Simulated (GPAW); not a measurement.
## Ba3TiO (model structure): convergence and level of theory in optics

Settings are changed, step by step, from a base run on Ba3TiO (model structure). The structure is a model built here, which may or may not match a known phase. It was built so: All Sn replaced by Ti and Sr replaced by Ba in the Pm-3m structure of Sr3SnO. The cell given below was relaxed beforehand with the unnamed code.

Main program and level: GPAW 26.7.0; DFT, PBE, plane-wave PAW (GPAW data sets), scalar-relativistic, RPA, optical limit.

### Step 1. Set-up

Symmetry: Pm-3m, No. 221, cubic system. The conventional cell has a = 5.474 Å, b = 5.474 Å, c = 5.474 Å, α = 90.00°, β = 90.00°, γ = 90.00°. Nearest to Ba lie 2 O at 2.74 Å. Ti has 12 Ba at 3.87 Å nearest. O has 6 Ba at 2.74 Å nearest. All Sn replaced by Ti and Sr replaced by Ba in the Pm-3m structure of Sr3SnO. Farther neighbours and most contacts between anions are not listed.

Coordinates:

```cif
data_structure
_symmetry_space_group_name_H-M 'Pm-3m'
_symmetry_Int_Tables_number 221
_cell_length_a 5.4742
_cell_length_b 5.4742
_cell_length_c 5.4742
_cell_angle_alpha 90.000
_cell_angle_beta 90.000
_cell_angle_gamma 90.000
_cell_volume 164.04
loop_
_atom_site_label
_atom_site_type_symbol
_atom_site_symmetry_multiplicity
_atom_site_Wyckoff_symbol
_atom_site_fract_x
_atom_site_fract_y
_atom_site_fract_z
_atom_site_occupancy
Ba1 Ba 3 c 0.50000 0.50000 0.00000 1
Ti1 Ti 1 a 0.00000 0.00000 0.00000 1
O1 O 1 b 0.50000 0.50000 0.50000 1
```

### Step 2. Ground state

First the ground state: is it a metal or has it a gap?

This step: DFT, PBE, plane-wave PAW (GPAW data sets), scalar-relativistic, ground state (GPAW 26.7.0).

File gs.py:

```python
from ase import Atoms
from ase.dft.bandgap import bandgap
from gpaw import GPAW, PW, FermiDirac

atoms = Atoms(['Ba', 'Ba', 'Ba', 'Ti', 'O'],
              cell=[[5.47418198, 0.00000000, 0.00000000],
                    [0.00000000, 5.47418198, 0.00000000],
                    [0.00000000, 0.00000000, 5.47418198]],
              scaled_positions=[[0.50000000, 0.50000000, 1.00000000],
                                [0.50000000, 0.00000000, 0.50000000],
                                [1.00000000, 0.50000000, 0.50000000],
                                [0.00000000, 1.00000000, 0.00000000],
                                [0.50000000, 0.50000000, 0.50000000]],
              pbc=[True, True, True])
atoms.calc = GPAW(mode=PW(500), xc='PBE', kpts={'size': (4, 4, 4), 'gamma': True},
                  occupations=FermiDirac(0.05), maxiter=150, txt='gs.txt')
print('energy (eV)', atoms.get_potential_energy())
print('Fermi level (eV)', atoms.calc.get_fermi_level())
print('valence electrons', atoms.calc.get_number_of_electrons())
print('gap (eV)', bandgap(atoms.calc, output=None)[0])
print('direct gap (eV)', bandgap(atoms.calc, direct=True, output=None)[0])
atoms.calc.write('gs.gpw')
```

On the command line:

```sh
$ OMP_NUM_THREADS=1 python gs.py
```

Numbers of over 12 decimals in the logs are rounded to 6 here.

The log of the run:

```text
__  _  _
 | _ |_)|_||  |
 |__||  | ||/\| - 26.7.0

Versions:
  Python: 3.12.14
  ASE:    3.29.0
  Numpy:  2.5.5
  Scipy:  1.18.1
  Libxc:  7.0.0

Input parameters:
  mode=PW(ecut=500.0),
  kpts=MonkhorstPack(size=(4, 4, 4), gamma=True),
  maxiter=150,
  occupations=Occupations(name='fermi-dirac', width=0.05, fixmagmom=False),
  xc=XC(name='PBE')

Diagonalizing LCAO Hamiltonian
Converting LCAO to pw mode
[...]
| band index |      eig [eV] | occ [0-2] |
|          0 |       -50.289 |     2.000 |
|        ... |               |           |
|         18 |         5.056 |     2.000 |
|         19 |         5.056 |     2.000 |
[...]
|         30 |         9.915 |     0.000 |
|         31 |         9.915 |     0.000 |

No gap
No difference between direct/indirect transitions

--- standard output ---
energy (eV) -19.351367
Fermi level (eV) 7.120390
valence electrons 48.0
gap (eV) 0.0
direct gap (eV) 0.0
[key lines of the parts left out:]
Converged in 19 steps
Free energy:     -19.401211
dipole moment: (-50.474627, -50.474627, -50.474627)  # |e|*Ang
```

It took 76 s on 1 thread of Arm Neoverse N1, shared host; peak memory 0.21 GiB.

This run has no spin polarisation, although Ti can carry a moment.

This step gave:

| Quantity | Value |
| --- | --- |
| energy | -19.35 eV |
| Fermi energy | 7.120 eV |
| electrons | 48 |

There are states at the Fermi level within the smearing, so the occupations stay smeared and the carriers get a Drude term.

### Step 3. Bands for the response

At the fixed density, many empty bands are solved on the mesh of the response, since the spectrum sums over them.

This step: DFT, PBE, plane-wave PAW (GPAW data sets), scalar-relativistic, bands at fixed density (GPAW 26.7.0).

File nscf.py:

```python
from ase.dft.bandgap import bandgap
from gpaw import GPAW, FermiDirac

calc = GPAW('gs.gpw').fixed_density(kpts={'size': (6, 6, 6), 'gamma': True}, nbands=54, convergence={'bands': 48},
                                    occupations=FermiDirac(0.05), txt='nscf.txt')
print('gap (eV)', bandgap(calc, output=None)[0])
print('direct gap (eV)', bandgap(calc, direct=True, output=None)[0])
calc.write('full.gpw', mode='all')
```

On the command line:

```sh
$ OMP_NUM_THREADS=1 python nscf.py
```

The log of the run:

```text
Diagonalizing LCAO Hamiltonian
Converting LCAO to pw mode
convergence criteria:
- Maximum integral of absolute [eigenst]ate change: 4e-08 eV^2 / valence electron
maximum number of iterations: 150

SCF iterations
|iter     |      energy | eigst |  dens |
|iter:   1||             | +2.99 |       |
|iter:   2||             | +1.75 |       |
|iter:   3||             | +0.94 |       |
[...]
|iter:  11||             | -6.14 |       |
|iter:  12||             | -6.94 |       |
|iter:  13||             | -7.65c|       |
SCF steps: 13
  __  _  _
 | _ |_)|_||  |
 |__||  | ||/\| - 26.7.0

Versions:
  Python: 3.12.14
  ASE:    3.29.0
  Numpy:  2.5.5
  Scipy:  1.18.1
  Libxc:  7.0.0

Input parameters:
  mode=PW(ecut=500.0),
  convergence={'bands': 48},
  gpts=array([30, 30, 30]),
  kpts=MonkhorstPack(size=(6, 6, 6), gamma=True),
  maxiter=150,
  nbands=54,
  occupations=Occupations(name='fermi-dirac', width=0.05, fixmagmom=False),
  parallel={},
  xc=XC(name='PBE')

--- standard output ---
gap (eV) 0.0
direct gap (eV) 0.0
```

It took 2.8 min on 1 thread; peak memory 0.29 GiB.

### Step 4. Dielectric function, RPA

Transitions between filled and empty bands, summed over the zone, give the optical response, so mesh, band count and broadening shape it.

The induced potential is part of this response.

This step: DFT, PBE, plane-wave PAW (GPAW data sets), scalar-relativistic, RPA, optical limit (GPAW 26.7.0).

File df.py:

```python
from gpaw.response.df import DielectricFunction

df = DielectricFunction('full.gpw', frequencies={'type': 'nonlinear', 'domega0': 0.03, 'omega2': 8},
                        ecut=50,
                        eta=0.15,
                        nbands=48,
                        rate=0.05,
                        txt='df.txt')
for direction in ['x']:
    df.get_dielectric_function(xc='RPA', direction=direction, filename=f'df_{direction}.csv')
```

On the command line:

```sh
$ OMP_NUM_THREADS=1 python df.py
```

The log of the run:

```text
Using integrator: PointIntegrator
NonLinearFrequencyDescriptor(from 0.000 to 67.765 eV, 502 points)
Nonperiodic BCs:  [False False False]
Using integrator: PointIntegrator
NonLinearFrequencyDescriptor(from 0.000 to 67.765 eV, 502 points)
Nonperiodic BCs:  [False False False]
Using integrator: PointIntegrator

Calculating chi0 body with:
    Ground state adapter containing:
    Number of spins: 1
    Number of kpoints: 216
    Number of irreducible kpoints: 20
    Number of completely occupied states: 21
    Number of partially occupied states: 29

[...]
Integral kind: spectral function wings

Calculating drude chi0 with:
    Number of frequency points:502
    Plasma frequency decay rate: 0.05 eV

    Ground state adapter containing:
    Number of spins: 1
    Number of kpoints: 216
    Number of irreducible kpoints: 20
    Number of completely occupied states: 21
    Number of partially occupied states: 29

Symmetries of q_c:
    Direct symmetries (Uq -> q): 48
    Indirect symmetries (TUq -> q): 0
In total 48 allowed symmetries.

20 groups of equivalent kpoints. 90.740741% reduction.

Integral kind: intraband
Plasma frequency:
[[2.39+0.j 0.  -0.j 0.  +0.j]
 [0.  +0.j 2.39+0.j 0.  +0.j]
 [0.  +0.j 0.  +0.j 2.39+0.j]]
```

Wall time 49 s (1 thread); peak memory 0.66 GiB.

Sum at mesh points, not converged in k. Im ε, E ∥ x against photon energy; read off at these points:

```csv
photon energy (eV),"Im ε, E ∥ x"
0.5,58.0
1.0,27.2
1.5,17.2
2.0,7.51
2.5,6.68
3.0,3.90
3.5,3.51
4.0,2.85
4.5,2.34
5.0,2.83
5.5,2.42
6.0,2.19
6.5,2.30
7.0,1.65
7.5,1.90
8.0,1.83
8.5,1.29
9.0,0.841
9.5,0.801
10.0,0.624
```

### Step 5. ALDA kernel

ALDA on top of RPA lets exchange and correlation respond too.

This step: DFT, PBE, plane-wave PAW (GPAW data sets), scalar-relativistic, linear-response TDDFT with the ALDA kernel, optical limit (GPAW 26.7.0).

df.py, as its differences from that of step 4:

```diff
@@ -9,2 +9,2 @@
 for direction in ['x']:
-    df.get_dielectric_function(xc='RPA', direction=direction, filename=f'df_{direction}.csv')
+    df.get_dielectric_function(xc='ALDA', direction=direction, filename=f'df_{direction}.csv')
```

On the command line:

```sh
$ OMP_NUM_THREADS=1 python df.py
```

The log of the run:

```text
Using integrator: PointIntegrator
NonLinearFrequencyDescriptor(from 0.000 to 67.765 eV, 502 points)
Nonperiodic BCs:  [False False False]
Using integrator: PointIntegrator
NonLinearFrequencyDescriptor(from 0.000 to 67.765 eV, 502 points)
Nonperiodic BCs:  [False False False]
Using integrator: PointIntegrator

Calculating chi0 body with:
    Ground state adapter containing:
    Number of spins: 1
    Number of kpoints: 216
    Number of irreducible kpoints: 20
    Number of completely occupied states: 21
    Number of partially occupied states: 29

[...]
Integral kind: spectral function wings

Calculating drude chi0 with:
    Number of frequency points:502
    Plasma frequency decay rate: 0.05 eV

    Ground state adapter containing:
    Number of spins: 1
    Number of kpoints: 216
    Number of irreducible kpoints: 20
    Number of completely occupied states: 21
    Number of partially occupied states: 29

Symmetries of q_c:
    Direct symmetries (Uq -> q): 48
    Indirect symmetries (TUq -> q): 0
In total 48 allowed symmetries.

20 groups of equivalent kpoints. 90.740741% reduction.

Integral kind: intraband
Plasma frequency:
[[2.39+0.j 0.  -0.j 0.  +0.j]
 [0.  +0.j 2.39+0.j 0.  +0.j]
 [0.  +0.j 0.  +0.j 2.39+0.j]]
```

Wall time 66 s (1 thread); peak memory 1.7 GiB.

The runs together. Table of Im ε by photon energy; read off at these points:

| photon energy (eV) | base run | ALDA kernel |
| --- | --- | --- |
| 0.50 | 58.0 | 59.2 |
| 0.75 | 36.2 | 36.9 |
| 1.00 | 27.2 | 27.6 |
| 1.25 | 24.8 | 25.0 |
| 1.50 | 17.2 | 16.6 |
| 1.75 | 10.7 | 10.3 |
| 2.00 | 7.51 | 7.45 |
| 2.25 | 6.62 | 6.73 |
| 2.50 | 6.68 | 6.80 |
| 2.75 | 4.92 | 5.05 |
| 3.00 | 3.90 | 3.98 |
| 3.25 | 3.38 | 3.49 |
| 3.50 | 3.51 | 3.67 |
| 3.75 | 2.97 | 3.03 |
| 4.00 | 2.85 | 2.97 |
| 4.25 | 2.48 | 2.55 |
| 4.50 | 2.34 | 2.46 |
| 4.75 | 2.55 | 2.70 |
| 5.00 | 2.83 | 2.97 |
| 5.25 | 2.62 | 2.67 |
| 5.50 | 2.42 | 2.43 |
| 5.75 | 2.47 | 2.43 |
| 6.00 | 2.19 | 2.17 |
| 6.25 | 2.07 | 2.11 |
| 6.50 | 2.30 | 2.35 |
| 6.75 | 2.08 | 2.08 |
| 7.00 | 1.65 | 1.66 |
| 7.25 | 2.04 | 2.04 |
| 7.50 | 1.90 | 1.86 |
| 7.75 | 1.50 | 1.49 |
| 8.00 | 1.83 | 1.83 |
| 8.25 | 1.57 | 1.55 |
| 8.50 | 1.29 | 1.27 |
| 8.75 | 0.929 | 0.917 |
| 9.00 | 0.841 | 0.836 |
| 9.25 | 0.867 | 0.864 |
| 9.50 | 0.801 | 0.807 |
| 9.75 | 0.716 | 0.686 |
| 10.00 | 0.624 | 0.570 |

### Step 6. Local-field cutoff, 130 eV

The size of the dielectric matrix is changed.

This step: DFT, PBE, plane-wave PAW (GPAW data sets), scalar-relativistic, RPA, optical limit (GPAW 26.7.0).

File df.py:

```python
from gpaw.response.df import DielectricFunction

df = DielectricFunction('full.gpw', frequencies={'type': 'nonlinear', 'domega0': 0.03, 'omega2': 8},
                        ecut=130,
                        eta=0.15,
                        nbands=48,
                        rate=0.05,
                        txt='df.txt')
for direction in ['x']:
    df.get_dielectric_function(xc='RPA', direction=direction, filename=f'df_{direction}.csv')
```

On the command line:

```sh
$ OMP_NUM_THREADS=1 python df.py
```

The log of the run:

```text
Using integrator: PointIntegrator
NonLinearFrequencyDescriptor(from 0.000 to 67.765 eV, 502 points)
Nonperiodic BCs:  [False False False]
Using integrator: PointIntegrator
NonLinearFrequencyDescriptor(from 0.000 to 67.765 eV, 502 points)
Nonperiodic BCs:  [False False False]
Using integrator: PointIntegrator

Calculating chi0 body with:
    Ground state adapter containing:
    Number of spins: 1
    Number of kpoints: 216
    Number of irreducible kpoints: 20
    Number of completely occupied states: 21
    Number of partially occupied states: 29

[...]
Integral kind: spectral function wings

Calculating drude chi0 with:
    Number of frequency points:502
    Plasma frequency decay rate: 0.05 eV

    Ground state adapter containing:
    Number of spins: 1
    Number of kpoints: 216
    Number of irreducible kpoints: 20
    Number of completely occupied states: 21
    Number of partially occupied states: 29

Symmetries of q_c:
    Direct symmetries (Uq -> q): 48
    Indirect symmetries (TUq -> q): 0
In total 48 allowed symmetries.

20 groups of equivalent kpoints. 90.740741% reduction.

Integral kind: intraband
Plasma frequency:
[[2.39+0.j 0.  -0.j 0.  +0.j]
 [0.  +0.j 2.39+0.j 0.  +0.j]
 [0.  +0.j 0.  +0.j 2.39+0.j]]
```

Run time: 3.7 min. Hardware: 1 thread; peak memory 6.3 GiB.

The runs together. Table of Im ε by photon energy; read off at these points:

| photon energy (eV) | base run | local-field cutoff, 130 eV |
| --- | --- | --- |
| 0.50 | 58.0 | 57.3 |
| 0.75 | 36.2 | 35.2 |
| 1.00 | 27.2 | 26.3 |
| 1.25 | 24.8 | 24.2 |
| 1.50 | 17.2 | 17.5 |
| 1.75 | 10.7 | 11.0 |
| 2.00 | 7.51 | 7.64 |
| 2.25 | 6.62 | 6.67 |
| 2.50 | 6.68 | 6.71 |
| 2.75 | 4.92 | 4.92 |
| 3.00 | 3.90 | 3.89 |
| 3.25 | 3.38 | 3.37 |
| 3.50 | 3.51 | 3.51 |
| 3.75 | 2.97 | 2.97 |
| 4.00 | 2.85 | 2.84 |
| 4.25 | 2.48 | 2.48 |
| 4.50 | 2.34 | 2.32 |
| 4.75 | 2.55 | 2.51 |
| 5.00 | 2.83 | 2.79 |
| 5.25 | 2.62 | 2.58 |
| 5.50 | 2.42 | 2.37 |
| 5.75 | 2.47 | 2.39 |
| 6.00 | 2.19 | 2.08 |
| 6.25 | 2.07 | 1.91 |
| 6.50 | 2.30 | 2.10 |
| 6.75 | 2.08 | 1.98 |
| 7.00 | 1.65 | 1.58 |
| 7.25 | 2.04 | 1.98 |
| 7.50 | 1.90 | 1.98 |
| 7.75 | 1.50 | 1.58 |
| 8.00 | 1.83 | 1.86 |
| 8.25 | 1.57 | 1.69 |
| 8.50 | 1.29 | 1.39 |
| 8.75 | 0.929 | 1.00 |
| 9.00 | 0.841 | 0.872 |
| 9.25 | 0.867 | 0.898 |
| 9.50 | 0.801 | 0.823 |
| 9.75 | 0.716 | 0.732 |
| 10.00 | 0.624 | 0.637 |

### Step 7. Tetrahedron sum

Tetrahedron integration interpolates energies linearly between mesh points.

df.py, as its differences from that of step 6:

```diff
@@ -3,5 +3,6 @@
 df = DielectricFunction('full.gpw', frequencies={'type': 'nonlinear', 'domega0': 0.03, 'omega2': 8},
-                        ecut=130,
+                        ecut=50,
                         eta=0.15,
                         nbands=48,
+                        integrationmode='tetrahedron integration',
                         rate=0.05,
```

On the command line:

```sh
$ OMP_NUM_THREADS=1 python df.py
```

The log of the run:

```text
Using integrator: TetrahedronIntegrator
NonLinearFrequencyDescriptor(from 0.000 to 67.765 eV, 502 points)
Nonperiodic BCs:  [False False False]
Using integrator: TetrahedronIntegrator
NonLinearFrequencyDescriptor(from 0.000 to 67.765 eV, 502 points)
Nonperiodic BCs:  [False False False]
Using integrator: TetrahedronIntegrator

Calculating chi0 body with:
    Ground state adapter containing:
    Number of spins: 1
    Number of kpoints: 216
    Number of irreducible kpoints: 20
    Number of completely occupied states: 21
    Number of partially occupied states: 29

[...]
In total 48 allowed symmetries.

20 groups of equivalent kpoints. 90.740741% reduction.

Calculating drude chi0 with:
    Number of frequency points:502
    Plasma frequency decay rate: 0.05 eV

    Ground state adapter containing:
    Number of spins: 1
    Number of kpoints: 216
    Number of irreducible kpoints: 20
    Number of completely occupied states: 21
    Number of partially occupied states: 29

Symmetries of q_c:
    Direct symmetries (Uq -> q): 48
    Indirect symmetries (TUq -> q): 0
In total 48 allowed symmetries.

20 groups of equivalent kpoints. 90.740741% reduction.

Plasma frequency:
[[2.4+0.j 0. +0.j 0. +0.j]
 [0. +0.j 2.4+0.j 0. +0.j]
 [0. +0.j 0. +0.j 2.4+0.j]]
```

Wall time 55 s (1 thread); peak memory 0.67 GiB.

The tetrahedron sum gives smoother curves; where it departs from the point sum, at least one of the two isn't converged on this mesh.

The runs together. Table of Im ε by photon energy; read off at these points:

```csv
photon energy (eV),base run,tetrahedron sum
0.50,58.0,70.2
0.75,36.2,40.8
1.00,27.2,30.6
1.25,24.8,25.6
1.50,17.2,19.6
1.75,10.7,12.6
2.00,7.51,7.86
2.25,6.62,6.75
2.50,6.68,6.94
2.75,4.92,5.08
3.00,3.90,4.43
3.25,3.38,3.73
3.50,3.51,3.33
3.75,2.97,2.91
4.00,2.85,2.60
4.25,2.48,2.66
4.50,2.34,2.60
4.75,2.55,2.78
5.00,2.83,3.01
5.25,2.62,2.77
5.50,2.42,2.43
5.75,2.47,2.28
6.00,2.19,2.13
6.25,2.07,2.19
6.50,2.30,2.26
6.75,2.08,1.88
7.00,1.65,1.73
7.25,2.04,1.78
7.50,1.90,1.91
7.75,1.50,1.85
8.00,1.83,1.73
8.25,1.57,1.66
8.50,1.29,1.37
8.75,0.929,1.08
9.00,0.841,1.00
9.25,0.867,0.883
9.50,0.801,0.752
9.75,0.716,0.696
10.00,0.624,0.618
```

[end of part 1 of 2]

[Machine, clock and banner lines and Python warnings are left out of the logs.]

[Logs are printed without paths, hosts, clocks, repeated set-up lines and the standing remarks that a program may print on its own settings, such as how far it seeks lower states.]

[Hosts, paths, dates, database ids (printed as entryN), source tags and the programs' standing remarks are cut or masked in the printed files.]
